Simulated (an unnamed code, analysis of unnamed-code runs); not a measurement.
# The vacancy V_N in AlN (P6_3mc) at charge 0, part 2 of 2

Wanted: the geometry of V_N at charge 0 in AlN (P6_3mc), and the states that it brings. We take a cell of 72 host atoms with 1 N taken out.

unnamed code; plane-wave PAW DFT, PBE; relaxation and single points of a defect supercell.

So far: Starting point; Relaxing the atoms, PBE.

### Step 2. Relaxing the atoms, PBE (continued)

Level of this step: plane-wave PAW DFT, PBE; relaxation of all atoms of a defect supercell; PAW set soft_1 (unnamed code).

Relaxation path:

| step | energy less that of the first step (eV) | largest force component (eV/Å) |
| --- | --- | --- |
| 1 | 0.0000 | 1.6283 |
| 2 | -1.2623 | 0.9176 |
| 3 | -1.7937 | 0.1153 |
| 4 | -1.7985 | 0.0705 |
| 5 | -1.8003 | 0.0123 |
| 6 | -1.8006 | 0.0167 |
| 7 | -1.8007 | 0.0267 |
| 8 | -1.7849 | 0.2832 |
| 9 | -1.8011 | 0.0148 |
| 10 | -1.8015 | 0.0366 |
| 11 | -1.8025 | 0.0493 |
| 12 | -1.8046 | 0.0648 |
| 13 | -1.8076 | 0.0611 |
| 14 | -1.3548 | 1.2716 |
| 15 | -1.8096 | 0.0594 |
| 16 | -1.7951 | 0.1918 |
| 17 | -1.8118 | 0.0263 |
| 18 | -1.8116 | 0.0260 |
| 19 | -1.8122 | 0.0064 |

Relaxation steps 8, 14, 16, 18 were tried and not accepted.

The atoms that moved most (Å, from the sites as typed, ahead of the random displacement, the mean shift of all atoms taken out):

| atom | dx | dy | dz | length |
| --- | --- | --- | --- | --- |
| Al33 | 0.068 | 0.040 | -0.074 | 0.108 |
| N59 | 0.059 | 0.034 | -0.078 | 0.103 |
| Al26 | -0.043 | 0.041 | 0.069 | 0.091 |
| Al34 | 0.015 | -0.059 | 0.068 | 0.091 |
| Al57 | -0.046 | -0.027 | -0.057 | 0.078 |
| N32 | -0.003 | -0.041 | 0.064 | 0.076 |
| N39 | -0.037 | 0.018 | 0.063 | 0.075 |
| Al61 | 0.015 | 0.009 | -0.058 | 0.060 |

The largest force component ends at 0.0064 eV/Å, within the tolerance of 0.01 eV/Å. The energy fell by 1.81 eV, counted from the randomly displaced start.

Neighbours of the ideal centre at the end:

| atom | distance (Å) |
| --- | --- |
| Al57 | 1.830 |
| Al34 | 1.888 |
| Al26 | 1.889 |
| Al33 | 1.989 |
| N63 | 3.051 |
| Al36 | 3.067 |
| N42 | 3.089 |
| N27 | 3.090 |
| N28 | 3.094 |
| N35 | 3.095 |
| N66 | 3.118 |
| N58 | 3.118 |
| N11 | 3.128 |
| N3 | 3.128 |

### Step 3. Single point on the relaxed structure

The relaxed structure is kept and the sampling changed to a 2×2×2 shifted mesh. This run also reports how far each state near the gap is spread, and the spin density at the nuclei.

The sampling is now a 2×2×2 shifted mesh.

The input, q0_M1.point/input.yaml:

```yaml
crystal:
  checkpoint: "../q0_M1.relax_smeared.run"
  host: checkpoint
basis:
  ecutwfc: 420
  xc_grid: 2
hamiltonian:
  xc: pbe
  pseudopotentials: { kind: paw, paw: { folder: soft_1 } }
kpoints:
  mp_grid: { grid: [2, 2, 2], shift: [0.5, 0.5, 0.5] }
magnetization:
  spin_polarized: true
  initial_magnetization: 1
  spin_locking: { lock_magnetization: hard }
scf:
  occupations: { method: fermi_dirac, width: 0.01 }
  max_iter: 60
output:
  forces: true
  eigenvalues: true
  charged_corrections:
    epsilon: [4.49, 4.49, 4.72]
    static_epsilon: [8.15, 8.15, 9.65]
    defect_position: [0.555556, 0.444444, 0.440382]
  eigenstates: { localisation: true }
  populations: true
  efg: {}
  band_densities: [{ bands: [v1, v1] }, { bands: [c1, c1] }]
  write_density: true
  write_potential: true
  volumetric_format: npy
checkpoint:
  read: "../q0_M1.relax_smeared.run"
  write: "../q0_M1.point.run"
  compress: false
  write_wavefunctions: false
  write_every: 100000
```

Launch:

```sh
$ dft run input.yaml --threads 4 --pin off --max-ram 7536MiB --backend cpu --events-out ev --progress --plain --runs-dir out
```

Numbers of over 12 decimals in the logs are rounded to 6 here.

Output:

```text
[...]
crystal.checkpoint: the structure is that of <dir>, a `relax` run, at its step 19: its result, under pbe at a charge of 0 e; 71 atoms read, 0 with a starting moment; crystal.structure_sha256 for this input is
[...]
Crystal: 71 atoms, lattice volume = 766.132 Å³
Basis set: ecut = 420 eV, 14913 PW (Γ), exchange–correlation on 128×128×144 points (8 copies of the dense FFT grid, shifted against one another)
Bands: 213, of which v1, the nominal top of the filled ones, is band 142 counted from 1 (141 counted from 0)
Symmetry: 1 space group operations
[...]
k-points: 4 of 8 (time reversal used)
[...]
Stability of the state it starts from, as read at its close in the collinear treatment: not read negative (Ritz values of 1 − χ₀K, real part plus size of imaginary part, from 0.99 to 1.0, by its mixing steps under no symmetry); [...]
Starting moments: Σ|m| = 1 μB on 71 of 71 sites; this step starts from the density that it was given
[...]
iter 1 solved again at ethr=4.44e-5 eV; its pass at ethr=3.10e-3 eV (dr2=1.26e-1 eV) is discarded
[...]
SCF iter   9: F=-32883.529621 eV  HF=-32883.529621 eV  |F-HF|=5.68e-10  |Δ(HF+E_count)|=   1.40e-8  Δρ=2.50e-7 (↑2.50e-7 ↓2.33e-7)  dr2=1.71e-9  dr2_m=3.42e-11  M=1.000 μB ∫|m|=1.078 μB  ethr=8.84e-12  ⟨swp⟩=6.0  Hψ=6627  notcnv=0
SCF 1 converged in 9 iterations: F = -32883.529621 eV  dr2 = 1.71e-9
[...]
SCF converged after 9 iterations
[...]
Magnetization: 1.0000 μB (142.0000 up, 141.0000 down)
Absolute magnetization: 1.0838 μB (∫|ρ↑−ρ↓|, with the PAW one-centre terms)
[...]
Per-site moments (μB) at R_I (Å): [(0.000212277, 0.782713), (0.000189462, 0.784095), (0.010619, 0.784095), [... 68 left out ...]
Free energy (F): -32883.529621 eV
[...]
Internal energy: -32883.529621 eV  (E = F + TS)
E sigma→0 (E₀):  -32883.529621 eV
Fermi energy:    10.396115 (↑ 10.396116, ↓ 9.017028) eV
[...]
--- Forces (eV/Å), atoms counted from 1 ---
  atom   1  Al    -0.03771805    -0.03894334     0.15962437
  atom   2  Al     0.10556685     0.05293330     0.02673856
  [... 23 atoms left out ...]
  atom  26  Al    -0.18913138     0.01339043    -0.05773881
  atom  27  N     -0.07044523    -0.04383256    -0.03487518
  atom  28  N     -0.00646955     0.08454024     0.05642311
  [... 4 atoms left out ...]
  atom  33  Al     0.13400615     0.07817395     0.15196614
  atom  34  Al    -0.06534101    -0.16039421    -0.05721458
  atom  35  N      0.06634434    -0.04820520     0.06129402
  atom  36  Al    -0.02422077    -0.01664810     0.13739493
  [... 5 atoms left out ...]
  atom  42  N     -0.08265765    -0.04225737    -0.03641365
  [... 14 atoms left out ...]
  atom  57  Al     0.04356724     0.04973128    -0.23303578
  [... 5 atoms left out ...]
  atom  63  N     -0.09586534    -0.05770583    -0.09938389
  [... 8 atoms left out ...]
  max |Σ_I F_I| component: 5.55e-5 eV/Å
--- PAW observables at the nuclei: V_zz in 10²¹ V/m², potentials from the cell's mean, atoms counted from 1 ---
  [... 50 lines on atoms farther from the defect left out ...]
  atom  26  Al V_zz =    +2.500168   η = 0.1314   by run symmetry: allowed
            electrostatic potential = -1230.363707 V   contact ρ = 10127.404889 e/Å³   contact ρ_s (e/Å³): all electrons +0.785150, valence +0.794749
  atom  27  N  V_zz =    +1.204504   η = 0.2426   by run symmetry: allowed
[...]
atom  28  N  V_zz =    +0.646154   η = 0.3489   by run symmetry: allowed
[...]
atom  33  Al V_zz =    +2.795694   η = 0.3737   by run symmetry: allowed
[...]
atom  34  Al V_zz =    +2.533348   η = 0.1307   by run symmetry: allowed
[...]
atom  35  N  V_zz =    +0.649187   η = 0.3856   by run symmetry: allowed
[...]
atom  36  Al V_zz =    +0.880726   η = 0.3985   by run symmetry: allowed
[...]
atom  42  N  V_zz =    +1.199267   η = 0.2459   by run symmetry: allowed
[...]
atom  57  Al V_zz =    +2.360936   η = 0.2713   by run symmetry: allowed
[...]
atom  63  N  V_zz =    +1.000322   η = 0.2444   by run symmetry: allowed
[...]
--- Band table (eV; the first three rows and the last of 8) ---
[...]
[... further k-points left out ...]
--- Löwdin populations: 71 sites ---
  site symbol       q [e]    m [muB]
     0     Al      1.9270     0.0040
     1     Al      1.9321     0.0073
  [... 23 atoms left out ...]
    25     Al      2.1828     0.1353
    26      N      5.9924    -0.0008
    27      N      6.0022     0.0099
  [... 4 atoms left out ...]
    32     Al      2.1904     0.2367
    33     Al      2.1802     0.1310
    34      N      6.0022     0.0098
    35     Al      1.9599     0.0226
  [... 5 atoms left out ...]
    41      N      5.9925    -0.0002
  [... 14 atoms left out ...]
    56     Al      2.1789     0.0865
  [... 5 atoms left out ...]
    62      N      5.9990     0.0043
  [... 8 atoms left out ...]
  spilling = 0.007805 (of n_electrons = 283.000000)
--- Band densities, each state counted as filled ---
  window                                       electrons  max residual (eV)  cut levels
  bands: [v1, v1]                    1.000000 + 1.000000             1.4e-4           0
  bands: [c1, c1]                    1.000000 + 1.000000             1.2e-4           0
```

Elapsed: 2 min, on 4 threads of Arm Neoverse V2, shared host; peak memory 3.4 GiB.

Under PBE at a 2×2×2 shifted mesh the largest force component on this structure is 0.23 eV/Å, so it isn't at rest in these settings.

From eigenstates.tsv, first k-point; energies on the run's zero. The participation number counts the atoms that a state is spread over, of 71; bands count from 0.

| spin | band | energy (eV) | occupation | participation | largest share on | share |
| --- | --- | --- | --- | --- | --- | --- |
| down | 135 | 6.269 | 1.00 | 39.9 | N38 | 0.05 |
| down | 136 | 6.429 | 1.00 | 42.5 | N38 | 0.04 |
| down | 137 | 6.460 | 1.00 | 36.1 | N38 | 0.08 |
| down | 138 | 6.505 | 1.00 | 36.5 | N12 | 0.05 |
| down | 139 | 6.607 | 1.00 | 42.0 | N54 | 0.04 |
| down | 140 | 7.262 | 1.00 | 13.2 | Al57 | 0.14 |
| down | 141 | 10.781 | 0.00 | 11.6 | Al26 | 0.19 |
| down | 142 | 10.826 | 0.00 | 12.3 | Al33 | 0.22 |
| down | 143 | 10.972 | 0.00 | 11.2 | Al34 | 0.19 |
| down | 144 | 12.084 | 0.00 | 67.9 | Al17 | 0.02 |
| down | 145 | 12.121 | 0.00 | 66.9 | N38 | 0.02 |
| up | 136 | 6.421 | 1.00 | 41.5 | N38 | 0.05 |
| up | 137 | 6.447 | 1.00 | 37.5 | N38 | 0.07 |
| up | 138 | 6.498 | 1.00 | 36.4 | N12 | 0.05 |
| up | 139 | 6.599 | 1.00 | 41.4 | N54 | 0.04 |
| up | 140 | 7.048 | 1.00 | 15.3 | Al57 | 0.12 |
| up | 141 | 10.017 | 1.00 | 11.6 | Al33 | 0.16 |
| up | 142 | 10.680 | 0.00 | 13.5 | Al57 | 0.15 |
| up | 143 | 10.848 | 0.00 | 12.3 | Al57 | 0.15 |
| up | 144 | 12.006 | 0.00 | 62.0 | Al26 | 0.03 |
| up | 145 | 12.085 | 0.00 | 66.5 | Al25 | 0.02 |
| up | 146 | 12.296 | 0.00 | 64.9 | Al33 | 0.03 |

Under PBE at the first k-point of a 2×2×2 shifted mesh, the highest filled state is spin up, spread over 12 of 71 atoms, and the lowest empty one, 0.66 eV above it, is spin up, spread over 13 of 71 atoms.

Löwdin populations of the atoms near the centre, and their excess over far atoms of the same element, which can also hold differences between inequivalent host sites (the log counts sites from 0):

| atom | distance from the centre (Å) | electrons | excess |
| --- | --- | --- | --- |
| Al57 | 1.83 | 2.179 | 0.252 |
| Al34 | 1.89 | 2.180 | 0.254 |
| Al26 | 1.89 | 2.183 | 0.256 |
| Al33 | 1.99 | 2.190 | 0.264 |
| N63 | 3.05 | 5.999 | -0.014 |
| Al36 | 3.07 | 1.960 | 0.033 |
| N42 | 3.09 | 5.993 | -0.021 |
| N27 | 3.09 | 5.992 | -0.021 |

The largest moments in the atoms' spheres: N59 0.04, Al33 0.03, N32 0.03, N39 0.03, Al26 0.02, Al34 0.02 μB.

Contact couplings A = (2/3) μ0 ge μB gN μN ρs / (2S h), for each element's most abundant magnetic isotope:

| atom | isotope | distance from the centre (Å) | contact spin density (e/Å³) | A (MHz) |
| --- | --- | --- | --- | --- |
| Al33 | 27Al | 1.99 | 1.55 | 267.0 |
| Al26 | 27Al | 1.89 | 0.785 | 135.6 |
| Al34 | 27Al | 1.89 | 0.704 | 121.7 |
| Al57 | 27Al | 1.83 | 0.417 | 72.0 |
| N59 | 14N | 3.19 | 0.557 | 26.7 |
| Al61 | 27Al | 4.84 | 0.137 | 23.7 |
| Al18 | 27Al | 4.81 | 0.136 | 23.5 |
| N32 | 14N | 3.17 | 0.399 | 19.1 |
| N39 | 14N | 3.17 | 0.392 | 18.8 |
| Al10 | 27Al | 4.81 | 0.0968 | 16.7 |

Spin density in the ac plane at fractional y = 0.444, through the centre, with atoms of Al and N within 0.45 Å of it.

Values in e/Å³, 13 rows by 16 columns, each cell a mean:
```
 0.000  0.000  0.000  0.001  0.002  0.000  0.000  0.000  0.000  0.000  0.000  0.000  0.000  0.002  0.003  0.000
 0.000  0.000  0.000  0.001  0.000  0.000  0.000  0.000  0.000  0.000  0.000  0.000  0.000  0.000  0.000  0.000
 0.000  0.000  0.000  0.000  0.000  0.000  0.000  0.000  0.000  0.000  0.000  0.000  0.000  0.000  0.000  0.000
 0.000  0.000  0.000  0.000  0.000  0.000  0.001  0.000  0.001  0.001  0.000  0.000  0.000  0.000  0.000  0.000
 0.000  0.000  0.000  0.000  0.000  0.000  0.002  0.010  0.018  0.012  0.002  0.000  0.000  0.000  0.000  0.000
 0.001  0.000  0.000  0.000  0.000  0.008  0.037  0.064  0.050  0.020  0.002 -0.001  0.000  0.000  0.000  0.001
 0.003  0.002  0.001  0.005  0.008  0.007  0.042  0.059  0.028  0.000 -0.004  0.001  0.000  0.005  0.003  0.004
 0.002  0.003  0.005  0.007  0.012  0.001  0.005  0.003  0.002  0.020  0.038  0.029  0.005  0.010  0.009  0.002
 0.000  0.001  0.002  0.000  0.000  0.000 -0.001  0.004  0.031  0.073  0.072  0.033  0.007  0.000  0.001  0.000
 0.000  0.000  0.000  0.000  0.000  0.000  0.000  0.002  0.007  0.015  0.018  0.005  0.000  0.000  0.000  0.000
 0.000  0.000  0.000  0.000  0.000  0.000  0.000  0.001  0.001  0.001  0.000  0.001  0.000  0.000  0.000  0.000
 0.000  0.000  0.000  0.000  0.001  0.001  0.000  0.000  0.000  0.001  0.000  0.000  0.000  0.000  0.000  0.000
 0.000  0.000  0.000  0.000  0.000  0.000  0.000  0.000  0.000  0.000  0.000  0.000  0.000  0.000  0.000  0.000
```
Columns run along a (9.4 Å), rows up along c (10.0 Å). Atoms in or near the plane, at fractional coordinates: Al at (0.22, 0.25), N at (0.22, 0.44), Al at (0.22, 0.75), N at (0.22, 0.94), Al at (0.56, 0.24), Al at (0.55, 0.75), N at (0.56, 0.94), Al at (0.89, 0.25), N at (0.89, 0.44), Al at (0.89, 0.75), N at (0.89, 0.94).

Electrostatic potential energy in the ac plane at fractional y = 0.444, through the centre, with atoms of Al and N within 0.45 Å of it. With pseudopotentials it is smooth inside the atoms' cores, unlike the true potential.

Ten even steps from '_' (-32 eV) to '@' (12 eV), each cell a mean:
```
%%####%%==____==%%########--____**%%####%%**..__::##
%%%%%%%%--____--%%%%%%%%##..____++%%%%%%%%**____..##
@@@@@@@@##----##@@@@@@@@@@**--==%%@@@@@@@@%%==::++@@
@@@@@@@@%%****%%@@@@@@@@%%######%%@@@@@@@@%%##**##%%
@@@@@@##++####**##@@@@%%##********%%@@@@%%********##
%%@@%%****@@@@****@@@@%%**##@@%%++##@@@@##++%%@@##++
%%@@@@##**%%%%**##@@@@%%**##@@%%++##@@@@%%++%%@@##**
@@@@@@%%**++++**%%@@@@@@##**++++##%%@@@@%%##++++**##
@@@@@@@@@@%%%%%%@@@@@@@@@@%%%%%%@@@@@@@@@@@@%%%%%%@@
@@@@@@@@@@@@@@@@@@@@%%@@@@@@@@@@@@@@@@@@@@@@@@@@@@@@
%%##%%%%@@@@@@@@%%######%%@@@@@@@@%%####%%@@@@@@@@@@
##**##%%%%****%%%%**++**%%@@@@@@%%##****%%%%##**%%%%
%%####%%++____==%%##**##%%@@@@@@@@##****%%**..__::##
%%%%%%%%==____--%%%%%%%%@@@@@@@@@@%%%%%%%%++____..##
@@@@@@@@##----##@@@@@@@@@@@@@@@@@@@@@@@@@@%%==--++@@
@@@@@@@@%%####%%@@@@@@@@@@%%####%%@@@@@@@@%%######%%
%%@@@@%%++****++##@@@@@@##++******%%@@@@%%**********
%%@@@@##**@@@@##**%%@@%%****@@@@**##@@@@##++%%@@%%++
%%@@@@##**%%@@****%%@@%%****@@@@**##@@@@%%++%%@@##**
@@@@@@%%**++++**%%@@@@@@%%****++**%%@@@@@@##**++**##
@@@@@@@@%%%%%%%%@@@@@@@@@@%%####%%@@@@@@@@@@%%%%%%@@
@@@@@@@@@@@@@@@@@@@@@@@@@@@@@@@@@@@@@@@@@@@@@@@@@@@@
%%##%%%%@@@@@@@@@@%%##%%@@@@@@@@@@%%%%%%%%@@@@@@@@@@
##**##%%%%****%%%%##**##%%%%####%%%%##**%%%%%%##%%%%
```
Columns run along a (9.4 Å; values clipped at the 3rd and 97th percentile), rows up along c (10.0 Å). Atoms in or near the plane, at fractional coordinates: Al at (0.22, 0.25), N at (0.22, 0.44), Al at (0.22, 0.75), N at (0.22, 0.94), Al at (0.56, 0.24), Al at (0.55, 0.75), N at (0.56, 0.94), Al at (0.89, 0.25), N at (0.89, 0.44), Al at (0.89, 0.75), N at (0.89, 0.94).

Valence density in the ac plane at fractional y = 0.444, through the centre, with atoms of Al and N within 0.45 Å of it. It is the smooth field of the valence electrons, not physical close to the nuclei.

Values in e/Å³, 13 rows by 16 columns, each cell a mean:
```
0.3 0.2 1.2 3.2 2.2 0.4 0.2 0.7 2.6 2.8 0.8 0.2 0.4 1.9 3.2 1.4
0.1 0.1 0.5 1.5 1.0 0.2 0.1 0.3 1.3 1.4 0.4 0.1 0.2 0.9 1.7 0.7
0.2 0.2 0.2 0.2 0.2 0.2 0.2 0.2 0.2 0.2 0.2 0.1 0.2 0.2 0.2 0.2
0.4 0.4 0.2 0.1 0.2 0.4 0.4 0.3 0.1 0.1 0.3 0.4 0.4 0.2 0.1 0.2
0.3 0.3 0.2 0.1 0.1 0.2 0.3 0.2 0.1 0.1 0.2 0.4 0.3 0.2 0.1 0.2
0.1 0.1 0.2 0.2 0.2 0.2 0.2 0.2 0.2 0.1 0.1 0.2 0.1 0.2 0.2 0.2
0.2 0.2 0.8 2.0 1.4 0.4 0.2 0.2 0.2 0.2 0.2 0.1 0.3 1.2 2.0 0.9
0.2 0.2 1.0 2.8 1.9 0.4 0.1 0.1 0.2 0.2 0.2 0.2 0.3 1.7 2.9 1.2
0.1 0.1 0.3 0.6 0.4 0.2 0.1 0.1 0.2 0.2 0.2 0.1 0.1 0.4 0.6 0.3
0.3 0.3 0.2 0.1 0.1 0.3 0.3 0.2 0.1 0.1 0.2 0.2 0.2 0.1 0.1 0.2
0.4 0.4 0.3 0.1 0.2 0.4 0.5 0.3 0.1 0.1 0.3 0.4 0.4 0.2 0.1 0.2
0.2 0.2 0.1 0.1 0.1 0.2 0.2 0.2 0.1 0.1 0.1 0.2 0.2 0.1 0.1 0.1
0.2 0.2 0.4 0.7 0.5 0.2 0.1 0.3 0.5 0.6 0.3 0.1 0.2 0.4 0.6 0.4
```
Columns run along a (9.4 Å), rows up along c (10.0 Å). Atoms in or near the plane, at fractional coordinates: Al at (0.22, 0.25), N at (0.22, 0.44), Al at (0.22, 0.75), N at (0.22, 0.94), Al at (0.56, 0.24), Al at (0.55, 0.75), N at (0.56, 0.94), Al at (0.89, 0.25), N at (0.89, 0.44), Al at (0.89, 0.75), N at (0.89, 0.94).

From the caveats of place-levels on the PBE run of this state at a 2×2×2 shifted mesh, each cut to its opening words:

- charge 0 (1 μB): its displacements don't fall off away from the defect: farther atoms stand 0.016 Å off the host's places

### Step 4. Summary of results

| Quantity | Value |
| --- | --- |
| charge | 0 |
| total moment | 1.00 μB, locked in the input |
| energy gained in the first finished relaxation of this state as set up | 1.81 eV, from the randomly displaced start |
| largest displacement from the ideal sites | 0.11 Å |
| atoms nearest to the centre | Al 1.83, Al 1.89, Al 1.89, Al 1.99, N 3.05, Al 3.07, N 3.09, N 3.09, N 3.09, N 3.09, N 3.12, N 3.12 Å |
| highest filled state at the first k-point | spin up, spread over 12 of 71 atoms |
| lowest empty state at the first k-point | 0.66 eV above it, spin up, spread over 13 of 71 atoms |

What this shows: At charge 0 the cell relaxes by 1.81 eV from its start (a figure that depends in part on that start) in its first finished relaxation; after the last one (PBE) atoms stand up to 0.11 Å from the ideal sites; at the first k-point the highest filled state is spread over 12 of 71 atoms and the lowest empty one lies 0.66 eV above it. place-levels (PBE) holds charge 0 at 1 μB, and puts (+1/0) at 3.30 eV above the valence top, with a gap of 4.02 eV. The energy fell by 1.812 eV from the randomly displaced start; against the sites as typed, Al33 ends farthest off, by 0.11 Å, once the mean shift is taken out. Keep in mind: PBE makes the gap too small and tends to spread out bound carriers; force components of up to 0.23 eV/Å remain in a run at the final settings.

[Logs are printed without paths, hosts, clocks, repeated set-up lines and the standing remarks that a program may print on its own settings, such as how far it seeks lower states.]

[Hosts, paths, dates, database ids (printed as entryN), source tags and the programs' standing remarks are cut or masked in the printed files.]

[A defect's name tells the site on which it was built; relaxed atoms can leave that site.]

[For some hosts the program warned that the k-mesh of the response run may be too coarse for force constants and the static dielectric constant; such warnings are not shown here.]
